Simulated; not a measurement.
**Magnetic state of KMnAs from several starts**

Aim: find out whether KMnAs carries moments, and which collinear order costs least.

Program: an electronic-structure code. Level of theory: PBEsol; plane-wave spin-polarised DFT, collinear, default PAW files, self-consistent single point. Results are calculated unless marked as measured.

**1. The structure**

It takes space group P4/nmm (No. 129, tetragonal). Conventional cell: a = 4.372 Å, b = 4.372 Å, c = 7.975 Å, α = 90.00°, β = 90.00°, γ = 90.00°. K has 6 As at 3.40 to 4.13 Å and 4 Mn at 3.53 Å and 4 K at 3.94 Å nearest. Nearest to Mn lie 4 As at 2.58 Å and 4 Mn at 3.09 Å and 4 K at 3.53 Å. Nearest to As lie 4 Mn at 2.58 Å and 6 K at 3.40 to 4.13 Å and 4 As at 4.12 Å. Farther neighbours are not listed.

As a file:

```cif
data_structure
_symmetry_space_group_name_H-M 'P 1'
_symmetry_Int_Tables_number 1
_cell_length_a 4.3719
_cell_length_b 4.3719
_cell_length_c 7.9746
_cell_angle_alpha 90.000
_cell_angle_beta 90.000
_cell_angle_gamma 90.000
_cell_volume 152.42
loop_
_atom_site_label
_atom_site_type_symbol
_atom_site_fract_x
_atom_site_fract_y
_atom_site_fract_z
_atom_site_occupancy
K1 K 0.50000 0.00000 0.65286 1
K2 K 0.00000 0.50000 0.34714 1
Mn3 Mn 0.50000 0.50000 0.00000 1
Mn4 Mn 0.00000 0.00000 0.00000 1
As5 As 0.50000 0.00000 0.17073 1
As6 As 0.00000 0.50000 0.82927 1
```

**2. Run 1 (ferro ++)**

A self-consistent run from these starting moments shows which magnetic state they lead to.

All moments start parallel, the simplest order.

Input file input.yaml:

```yaml
crystal:
  lattice:
    - [4.371867, 0.0, 0.0]
    - [0.0, 4.371867, 0.0]
    - [0.0, 0.0, 7.974631]
  atoms:
    - { symbol: K, position: [0.5, 0.0, 0.652858] }
    - { symbol: K, position: [0.0, 0.5, 0.347142] }
    - { symbol: Mn, position: [0.5, 0.5, 0.0], spin: 3.5 }
    - { symbol: Mn, position: [0.0, 0.0, 0.0], spin: 3.5 }
    - { symbol: As, position: [0.5, 0.0, 0.170735] }
    - { symbol: As, position: [0.0, 0.5, 0.829265] }
magnetization:
  spin_polarized: true
kpoints:
  mp_grid: { grid: [8, 8, 6] }
hamiltonian:
  xc: pbesol
scf:
  occupations: { method: fermi_dirac, width: 0.05 }
  lower_state_search: "off"
checkpoint:
  write: ground.run
  compress: false
  write_wavefunctions: false
  write_every: 100000
```

On the command line:

```sh
> dft run input.yaml --threads 8 --pin off --max-ram 15360MiB --backend cpu --events-out ev --progress --plain --runs-dir out
```

Numbers of over 12 decimals in the logs are rounded to 6 here.

The program printed:

```text
Engine: dft, aarch64-unknown-linux-gnu
Pseudopotentials: kind: paw
Pseudopotential: K, paw, valence charge 9, recommended cutoff 420 eV (normal), K.paw
Pseudopotential: Mn, paw, valence charge 15, recommended cutoff 420 eV (normal), Mn.paw
Pseudopotential: As, paw, valence charge 15, recommended cutoff 420 eV (normal), As.paw
Functional definition: PBEsol
  exchange = pbesol_x
  correlation = pbesol_c
Crystal: 6 atoms, lattice volume = 152.421 Å³
Basis set: ecut = 420 eV, 3043 PW (Γ)
Bands: 51, of which v1, the nominal top of the filled ones, is band 39 counted from 1 (38 counted from 0)
Symmetry: 16 space group operations
Space group: P4/nmm (ITA 129), of the structure as read, at distance tolerance 5.3e-5 Å
Magnetic group: BNS 129.411 (UNI 1071), of the structure as read, at distance tolerance 5.3e-5 Å
k-points: 60 of 384
Non-local potential: K, projectors of the file, l = 0: 3, l = 1: 2, l = 2: 2
Non-local potential: Mn, projectors of the file, l = 0: 3, l = 1: 2, l = 2: 3, l = 3: 1
Non-local potential: As, projectors of the file, l = 0: 2, l = 1: 2, l = 2: 3, l = 3: 1
PAW form: soft (Blöchl's): semilocal exchange-correlation on the pseudo side does not see the compensation charge
PAW frozen core: K, regenerated for the run's functional, and the local potential with it (the file was generated under x = pbe(κ = 0.804, μ = 0.219515), c = pbe(β = 0.066725))
PAW frozen core: Mn, regenerated for the run's functional, and the local potential with it (the file was generated under x = pbe(κ = 0.804, μ = 0.219515), c = pbe(β = 0.066725))
PAW frozen core: As, regenerated for the run's functional, and the local potential with it (the file was generated under x = pbe(κ = 0.804, μ = 0.219515), c = pbe(β = 0.066725))
PAW one-centre angular grid: K, 110 points (default); XC on 64 Gauss nodes
PAW one-centre angular grid: Mn, 590 points (default); XC on 64 Gauss nodes
PAW one-centre angular grid: As, 590 points (default); XC on 64 Gauss nodes
Initial density: superposition of atomic densities (chi_scale 0.1, normalization cell, long waves kept (reshape's long-wave potential 0.21 eV rms))
Starting moments: Σ|m| = 7 μB on 2 of 6 sites
Initial wavefunctions: pseudopotential atomic-orbital guess
Functional: x = pbesol(κ = 0.804, μ = 0.123457), c = pbesol(β = 0.046)
SCF iter   1: F=—  HF=-20399.365472 eV  |F-HF|=—  |Δ(HF+E_count)|=         —  Δρ=5.83e-2 (↑4.49e-2 ↓5.83e-2)  dr2=2.14e1  dr2_m=1.41e-1  M=5.890 μB ∫|m|=6.431 μB  β_m=0.30  ethr=3.10e-3  ⟨swp⟩=8.0  Hψ=23219  notcnv=0  defer=16
preconditioner: auto → Kerker (q_TF=auto, 2.440 Å⁻¹)  [metal: Δε(μ)=0.009 eV  Ē_g=9.921 eV  σ=0.050 eV  W_gap=0.04  n_scr=38 (ndim 8)  ℏωp=18.5 eV  f_vac=0.035  D(μ)=6.58/eV (n_scr^D=54)]
spin=Collinear: Kerker preconditioning applied to the charge; magnetization (m = ρ↑ − ρ↓) channel mixes plain (no charge-response kernel on spin).
SCF iter   2: F=—  HF=-20397.288302 eV  |F-HF|=—  |Δ(HF+E_count)|=    2.08e0  Δρ=2.48e-2 (↑1.72e-2 ↓2.48e-2)  dr2=2.77e0  dr2_m=9.09e-2  M=7.466 μB ∫|m|=7.772 μB  β_m=0.30  ethr=3.10e-3  ⟨swp⟩=3.1  Hψ=13343  notcnv=0  defer=402
Mixer restart at iter 2: flushing history
spin-set hold released at iteration 2 (the charge has settled, or the pull on large starting moments outlasts its swing): the magnetisation degrees of freedom join the quasi-Newton model from the next iteration; the mixer history was flushed
SCF iter   3: F=—  HF=-20396.884169 eV  |F-HF|=—  |Δ(HF+E_count)|=   4.04e-1  Δρ=1.36e-2 (↑1.36e-2 ↓1.33e-2)  dr2=1.01e0  dr2_m=1.02e-1  M=7.467 μB ∫|m|=7.798 μB  β_m=0.39  ethr=3.10e-3  ⟨swp⟩=2.3  Hψ=8810  notcnv=0  defer=392
SCF iter   4: F=—  HF=-20396.699525 eV  |F-HF|=—  |Δ(HF+E_count)|=   1.85e-1  Δρ=1.21e-2 (↑7.95e-3 ↓1.21e-2)  dr2=4.63e-1  dr2_m=7.86e-2  M=7.701 μB ∫|m|=8.027 μB  β_m=0.43  ethr=1.29e-3  ⟨swp⟩=2.1  Hψ=7135  notcnv=0  defer=392
SCF iter   5: F=—  HF=-20396.613993 eV  |F-HF|=—  |Δ(HF+E_count)|=   8.55e-2  Δρ=6.64e-3 (↑4.45e-3 ↓6.64e-3)  dr2=1.11e-1  dr2_m=3.31e-2  M=7.951 μB ∫|m|=8.276 μB  β_m=0.78  ethr=5.94e-4  ⟨swp⟩=3.3  Hψ=9963  notcnv=0  defer=384
SCF iter   6: F=—  HF=-20396.612022 eV  |F-HF|=—  |Δ(HF+E_count)|=   1.97e-3  Δρ=9.67e-4 (↑7.96e-4 ↓9.67e-4)  dr2=1.08e-2  dr2_m=1.50e-4  M=8.153 μB ∫|m|=8.469 μB  β_m=0.69  ethr=1.43e-4  ⟨swp⟩=3.0  Hψ=11159  notcnv=0  defer=389
SCF iter   7: F=—  HF=-20396.607887 eV  |F-HF|=—  |Δ(HF+E_count)|=   4.14e-3  Δρ=5.78e-4 (↑3.52e-4 ↓5.78e-4)  dr2=1.79e-3  dr2_m=9.70e-5  M=8.131 μB ∫|m|=8.449 μB  β_m=0.84  ethr=1.39e-5  ⟨swp⟩=2.0  Hψ=9963  notcnv=0  defer=404
SCF iter   8: F=—  HF=-20396.608046 eV  |F-HF|=—  |Δ(HF+E_count)|=   1.59e-4  Δρ=2.16e-4 (↑2.16e-4 ↓1.62e-4)  dr2=5.14e-4  dr2_m=7.07e-6  M=8.123 μB ∫|m|=8.441 μB  β_m=0.92  ethr=2.29e-6  ⟨swp⟩=2.2  Hψ=7572  notcnv=0  defer=404
SCF iter   9: F=—  HF=-20396.608150 eV  |F-HF|=—  |Δ(HF+E_count)|=   1.05e-4  Δρ=1.96e-4 (↑1.96e-4 ↓9.41e-5)  dr2=1.25e-4  dr2_m=4.05e-6  M=8.119 μB ∫|m|=8.436 μB  β_m=0.96  ethr=6.59e-7  ⟨swp⟩=2.2  Hψ=7608  notcnv=0  defer=404
SCF iter  10: F=—  HF=-20396.608148 eV  |F-HF|=—  |Δ(HF+E_count)|=   2.32e-6  Δρ=4.12e-5 (↑2.08e-5 ↓4.12e-5)  dr2=9.22e-6  dr2_m=3.47e-7  M=8.114 μB ∫|m|=8.432 μB  β_m=0.98  ethr=1.60e-7  ⟨swp⟩=2.0  Hψ=6829  notcnv=0  defer=404
SCF iter  11: F=—  HF=-20396.608147 eV  |F-HF|=—  |Δ(HF+E_count)|=   1.27e-6  Δρ=1.72e-5 (↑1.29e-5 ↓1.72e-5)  dr2=3.56e-6  dr2_m=1.41e-8  M=8.114 μB ∫|m|=8.432 μB  β_m=0.99  ethr=1.18e-8  ⟨swp⟩=1.3  Hψ=6080  notcnv=0  defer=404
SCF iter  12: F=—  HF=-20396.608147 eV  |F-HF|=—  |Δ(HF+E_count)|=   6.29e-8  Δρ=8.97e-6 (↑8.97e-6 ↓3.37e-6)  dr2=5.02e-7  dr2_m=3.05e-8  M=8.114 μB ∫|m|=8.432 μB  β_m=1.00  ethr=4.56e-9  ⟨swp⟩=1.8  Hψ=6023  notcnv=0  defer=404
iter 13 met the thresholds in force, and the SCF goes on: an eigenvalue changes by 0.60 meV, over its tolerance of 0.50 meV (output.eigenvalues, Limitations)
SCF iter  13: F=-20396.608147 eV  HF=-20396.608147 eV  |F-HF|=1.55e-8  |Δ(HF+E_count)|=   1.55e-8  Δρ=2.00e-6 (↑2.00e-6 ↓1.41e-6)  dr2=3.58e-8  dr2_m=8.05e-10  M=8.115 μB ∫|m|=8.433 μB  β_m=1.00  ethr=1.28e-10  ⟨swp⟩=1.4  Hψ=14035  notcnv=0
SCF iter  14: F=-20396.608147 eV  HF=-20396.608147 eV  |F-HF|=1.70e-9  |Δ(HF+E_count)|=  3.67e-10  Δρ=1.11e-6 (↑1.11e-6 ↓5.66e-7)  dr2=4.86e-9  dr2_m=3.93e-10  M=8.115 μB ∫|m|=8.433 μB  ethr=4.59e-11  ⟨swp⟩=1.0  Hψ=15444  notcnv=0
SCF 1 converged in 14 iterations: F = -20396.608147 eV  dr2 = 4.86e-9
  greatest PAW one-centre occupation: 1.002 electrons in one spin orbital (limit 2), on the Mn atom at site 3 (counted from 0), in its partial waves of l = 1
SCF converged after 14 iterations
an eigenvalue changed by more than its tolerance at an iteration that met the thresholds in force, so the SCF went on 1 time: the last check found none over its tolerance
Magnetization: 8.1148 μB (43.0574 up, 34.9426 down)
Absolute magnetization: 8.4351 μB (∫|ρ↑−ρ↓|, with the PAW one-centre terms)
Spin contamination: 0.1877 ħ² per cell (⟨S²⟩ above its minimum at these occupations)
Per-site moments (μB) at R_I (Å): [(0.040700, 1.401022), (0.040700, 1.401022), (3.622998, 1.062307), (3.622998, 1.062307), (-0.050084, 1.062307), (-0.050084, 1.062307)]
Free energy (F): -20396.608147 eV
Harris-Foulkes:  -20396.608147 eV  (|F-HF|=1.70e-9)
Internal energy: -20396.576312 eV  (E = F + TS)
E sigma→0 (E₀):  -20396.592230 eV
Entropy (-TS):   -0.031834 eV (-5.306 meV/atom)
Fermi energy:    7.997791 eV
--- Per-component energies (eV) ---
  E_band       = -1366.440608
  E_kinetic    = 1316.823658
  E_local      = -12909.924382  (includes V_loc(G=0)·N_el)
  E_nonlocal   = -807.763394
  E_hartree    = 6006.396100
  E_xc         = -645.643971
  E_vxc        = -770.254767  (∫ρ·V_xc dr)
  E_paw        = -7660.780727  (= ΣΔE_a)
  E_vpaw       = -208.115956  (= ΣTr[D̂ρ^β])
  E_aug_tail   = -0.000011  (compensation charges beyond the density's cutoff)
  E_ewald      = -5698.171513
  E_core_change = 2.487928  (= ΣΔE_core)
  E_smearing   = -0.031834  (= −TS)
  E_closure    = -0.000000  (closes the sum)
  Σ components = -20396.608147   (vs F -20396.608147, Δ=0.00e0)
```

Elapsed: 9.4 s, on 8 threads of Arm Neoverse V2, shared host; peak memory 1.1 GiB; 71 s of CPU time.

Reading the cycles: dr2 is the Hartree energy of the density residual (eV), the measure of convergence; HF is the Harris–Foulkes estimate of the energy, which meets the free energy F at convergence.

Site moment by atom:

| atom | site moment (μB) |
| --- | --- |
| K1 | 0.04 |
| K2 | 0.04 |
| Mn3 | 3.62 |
| Mn4 | 3.62 |
| As5 | -0.05 |
| As6 | -0.05 |

The run ends ferromagnetic, with moments up to 3.62 μB.

**3. Order 2, typed as antiferro +−**

Opposed moments come next; the k mesh has the same density, so that energies compare.

Edit input.yaml of step 2 so:

```diff
@@ -9,3 +9,3 @@
     - { symbol: Mn, position: [0.5, 0.5, 0.0], spin: 3.5 }
-    - { symbol: Mn, position: [0.0, 0.0, 0.0], spin: 3.5 }
+    - { symbol: Mn, position: [0.0, 0.0, 0.0], spin: -3.5 }
     - { symbol: As, position: [0.5, 0.0, 0.170735] }
```

The program printed:

```text
[...]
Crystal: 6 atoms, lattice volume = 152.421 Å³
Basis set: ecut = 420 eV, 3043 PW (Γ)
Bands: 51, of which v1, the nominal top of the filled ones, is band 39 counted from 1 (38 counted from 0)
Symmetry: 8 space group operations
[...]
k-points: 60 of 384 (time reversal used)
[...]
Starting moments: Σ|m| = 7 μB on 2 of 6 sites
Starting magnetic order: antiferromagnet; an inversion exchanges its spin sublattices: spin-degenerate at every k-point
[...]
SCF iter   1: F=—  HF=-20399.788599 eV  |F-HF|=—  |Δ(HF+E_count)|=         —  Δρ=4.78e-2 (↑4.78e-2 ↓4.78e-2)  dr2=1.79e1  dr2_m=6.22e-2  M=-0.000 μB ∫|m|=6.633 μB  β_m=0.30  ethr=3.10e-3  ⟨swp⟩=6.5  Hψ=22363  notcnv=0  defer=24
[...]
spin=Collinear: Resta preconditioning applied to the charge; magnetization (m = ρ↑ − ρ↓) channel mixes plain (no charge-response kernel on spin).
SCF iter   2: F=—  HF=-20398.270189 eV  |F-HF|=—  |Δ(HF+E_count)|=    1.52e0  Δρ=2.88e-2 (↑2.88e-2 ↓2.88e-2)  dr2=5.82e0  dr2_m=1.62e-1  M=0.000 μB ∫|m|=7.850 μB  β_m=0.30  ethr=3.10e-3  ⟨swp⟩=3.9  Hψ=14171  notcnv=0  defer=424
[...]
SCF iter  13: F=-20397.441872 eV  HF=-20397.441872 eV  |F-HF|=1.46e-11  |Δ(HF+E_count)|=   2.76e-8  Δρ=5.61e-7 (↑5.55e-7 ↓5.61e-7)  dr2=1.73e-9  dr2_m=1.61e-11  M=0.000 μB ∫|m|=8.253 μB  ethr=6.11e-11  ⟨swp⟩=1.0  Hψ=14596  notcnv=0
SCF 1 converged in 13 iterations: F = -20397.441872 eV  dr2 = 1.73e-9
[...]
SCF converged after 13 iterations
[...]
Magnetization: 0.0000 μB (39.0000 up, 39.0000 down)
Absolute magnetization: 8.2579 μB (∫|ρ↑−ρ↓|, with the PAW one-centre terms)
[...]
Per-site moments (μB) at R_I (Å): [(-1.737394880342407e-9, 1.401022), (-1.7373946906118838e-9, 1.401022), (3.669636, 1.062307), (-3.669636, 1.062307), (-3.391338721868216e-8, 1.062307), (-3.3913387455693947e-8, 1.062307)]
Free energy (F): -20397.441872 eV
[...]
Internal energy: -20397.441797 eV  (E = F + TS)
E sigma→0 (E₀):  -20397.441835 eV
Entropy (-TS):   -0.000074 eV (-0.012 meV/atom)
Fermi energy:    8.061267 eV
[...]
```

It took 15 s on 8 threads; peak memory 1 GiB; 1.9 min of CPU time.

Site moment by atom:

```
atom  site moment (μB)
  K1              0.00
  K2              0.00
 Mn3              3.67
 Mn4             -3.67
 As5              0.00
 As6              0.00
```

The run ends antiferromagnetic, with moments up to 3.67 μB, 139 meV an atom below the first run in free energy.

**4. Start 3: antiferro q=(0,1/2,0) +−+−**

Wavevectors q are in fractions of the reciprocal vectors of the first cell as typed.

This order needs a doubled cell of 12 atoms.

input.yaml, the sections that differ from step 3:

```yaml
crystal:
  lattice:
    - [4.371867, 0.0, 0.0]
    - [0.0, 8.743734, 0.0]
    - [0.0, 0.0, 7.974631]
  atoms:
    - { symbol: K, position: [0.5, 0.0, 0.652858] }
    - { symbol: K, position: [0.5, 0.5, 0.652858] }
    - { symbol: K, position: [0.0, 0.25, 0.347142] }
    - { symbol: K, position: [0.0, 0.75, 0.347142] }
    - { symbol: Mn, position: [0.5, 0.25, 0.0], spin: 3.5 }
    - { symbol: Mn, position: [0.5, 0.75, 0.0], spin: -3.5 }
    - { symbol: Mn, position: [0.0, 0.0, 0.0], spin: 3.5 }
    - { symbol: Mn, position: [0.0, 0.5, 0.0], spin: -3.5 }
    - { symbol: As, position: [0.5, 0.0, 0.170735] }
    - { symbol: As, position: [0.5, 0.5, 0.170735] }
    - { symbol: As, position: [0.0, 0.25, 0.829265] }
    - { symbol: As, position: [0.0, 0.75, 0.829265] }
kpoints:
  mp_grid: { grid: [8, 4, 6] }
# magnetization, hamiltonian, scf, checkpoint: as in step 3
```

The program printed:

```text
[...]
Crystal: 12 atoms, lattice volume = 304.842 Å³
Basis set: ecut = 420 eV, 6021 PW (Γ)
Bands: 102, of which v1, the nominal top of the filled ones, is band 78 counted from 1 (77 counted from 0)
Symmetry: 4 space group operations
[...]
k-points: 70 of 192
[...]
Starting moments: Σ|m| = 14 μB on 4 of 12 sites
[...]
Free energy (F): -40794.084111 eV
[...]
Internal energy: -40794.056792 eV  (E = F + TS)
E sigma→0 (E₀):  -40794.070452 eV
Entropy (-TS):   -0.027319 eV (-2.277 meV/atom)
Fermi energy:    8.100787 eV
[...]
[key lines of the parts left out:]
SCF converged after 14 iterations
Magnetization: 0.0000 μB (78.0000 up, 78.0000 down)
```

Elapsed: 17 s, on 8 threads; peak memory 3.1 GiB.

Site moment by atom:

| atom | site moment (μB) |
| --- | --- |
| K1 | 0.00 |
| K2 | 0.00 |
| K3 | 0.00 |
| K4 | 0.00 |
| Mn5 | 3.72 |
| Mn6 | -3.72 |
| Mn7 | 3.72 |
| Mn8 | -3.72 |
| As9 | 0.00 |
| As10 | 0.00 |
| As11 | 0.00 |
| As12 | 0.00 |

The run ends antiferromagnetic, with moments up to 3.72 μB, 72.3 meV an atom below the first run in free energy.

**5. Order 4, typed as antiferro q=(1/2,1/2,0) +−+−**

A self-consistent run from these starting moments shows which magnetic state they lead to.

This order needs a doubled cell of 12 atoms.

This run holds the same structure in another cell (a 4.372 → 8.744 Å, b 8.744 → 6.183 Å, γ 90.0 → 45.0°).

input.yaml, the sections that differ from step 4:

```yaml
crystal:
  lattice:
    - [8.743734, 0.0, 0.0]
    - [4.371867, 4.371867, 0.0]
    - [0.0, 0.0, 7.974631]
  atoms:
    - { symbol: K, position: [0.25, 0.0, 0.652858] }
    - { symbol: K, position: [0.75, 0.0, 0.652858] }
    - { symbol: K, position: [0.75, 0.5, 0.347142] }
    - { symbol: K, position: [0.25, 0.5, 0.347142] }
    - { symbol: Mn, position: [0.0, 0.5, 0.0], spin: 3.5 }
    - { symbol: Mn, position: [0.5, 0.5, 0.0], spin: -3.5 }
    - { symbol: Mn, position: [0.0, 0.0, 0.0], spin: 3.5 }
    - { symbol: Mn, position: [0.5, 0.0, 0.0], spin: -3.5 }
    - { symbol: As, position: [0.25, 0.0, 0.170735] }
    - { symbol: As, position: [0.75, 0.0, 0.170735] }
    - { symbol: As, position: [0.75, 0.5, 0.829265] }
    - { symbol: As, position: [0.25, 0.5, 0.829265] }
kpoints:
  mp_grid: { grid: [4, 8, 6] }
# magnetization, hamiltonian, scf, checkpoint: as in step 4
```

The program printed:

```text
[...]
Crystal: 12 atoms, lattice volume = 304.842 Å³
Basis set: ecut = 420 eV, 6063 PW (Γ)
Bands: 102, of which v1, the nominal top of the filled ones, is band 78 counted from 1 (77 counted from 0)
Symmetry: 8 space group operations
[...]
k-points: 52 of 192
[...]
Starting moments: Σ|m| = 14 μB on 4 of 12 sites
[...]
Free energy (F): -40794.352438 eV
[...]
Internal energy: -40794.351713 eV  (E = F + TS)
E sigma→0 (E₀):  -40794.352076 eV
Entropy (-TS):   -0.000725 eV (-0.060 meV/atom)
Fermi energy:    8.047437 eV
[...]
[key lines of the parts left out:]
SCF converged after 11 iterations
Magnetization: 0.0000 μB (78.0000 up, 78.0000 down)
```

Run time: 13 s. Hardware: 8 threads; peak memory 2.9 GiB; 1.7 min of CPU time.

The run ends antiferromagnetic, with moments up to 3.69 μB, 94.7 meV an atom below the first run in free energy.

**6. Ranking**

Lowest of the starts tried; no proof of the ground state. Ranking, by row:

```csv
typed order,final state,order kept,energy over the lowest (meV an atom),energy (meV a magnetic atom),largest moment (μB),net moment (μB a cell),atoms
antiferro +-,antiferromagnetic,yes,0,0,3.67,0,6
"antiferro q=(1/2,1/2,0) +-+-",antiferromagnetic,yes,44.28,132.8,3.688,0,12
"antiferro q=(0,1/2,0) +-+-",antiferromagnetic,yes,66.64,199.9,3.722,0,12
ferro ++,ferromagnetic,yes,139,416.9,3.623,8.115,6
```

**7. Do the couplings give these energies?**

Couplings from a run on the lowest state (constrained moments), the nearest shells, then any above a tenth of the largest J:

```
 pair  distance (Å)  mean J (meV)  range within the shell (meV)
Mn–Mn          3.09         -59.7                             0
Mn–Mn          4.37         -20.1                             0
Mn–Mn          6.18         0.247                             0
Mn–Mn          6.91       -0.0953                             0
Mn–Mn          7.97        0.0473                             0
Mn–Mn          8.55       -0.0433                             0
Mn–Mn          8.74       -0.0859                             0
Mn–Mn          9.09       -0.0418                             0
```

With E = −Σ J e·e over ordered pairs, summed pair by pair out to 11.15 Å, the orders cost (meV a magnetic atom):

```
                 typed order  self-consistent  from the couplings
                antiferro +-              0.0                 0.0
antiferro q=(1/2,1/2,0) +-+-            132.8                77.7
  antiferro q=(0,1/2,0) +-+-            199.9               159.4
                    ferro ++            416.9               482.8
```

**8. Outcome**

| Item | Value |
| --- | --- |
| lowest state found | antiferromagnetic (typed antiferro +−) |
| largest site moment in that state | 3.67 μB |
| net moment a cell in that state | 0 μB |
| next state | antiferromagnetic, 133 meV a magnetic atom higher |

Of the runs that finished, the antiferromagnetic state from the start «antiferro +−» lies lowest, with moments up to 3.67 μB, 133 meV a magnetic atom below the next, another antiferromagnetic state. The moments on Mn change by no more than 3 % between the orders, so they keep their size. The couplings rank the orders as the self-consistent runs do; the largest miss is 66.0 meV, on an order at 417 meV.

What this leaves open: Only free energies at a smearing of 0.05 eV are compared; with states at the Fermi level the differences shift at zero width. Only 4 distinct end states were reached, which is no proof of the ground state: further patterns and wavevectors are not in the ranking. The cell is a computed entry of a database, at its computed volume; whether it is the phase that this substance takes at low temperature was not checked, so the results belong to this structure alone. The program's own search for lower states was off in the run that this rests on.

[Logs and program files are shortened in this print: banners, set-up blocks, solver, clock and traceback lines can be left out without a mark of their own.]

[Logs are printed without paths, hosts, clocks, repeated set-up lines and the standing remarks that a program may print on its own settings, such as how far it seeks lower states.]

[Hosts, paths, dates, database ids (printed as entryN), source tags and the programs' standing remarks are cut or masked in the printed files.]

[Where a cell is said to come from a database of computed structures, the database is the Materials Project.]
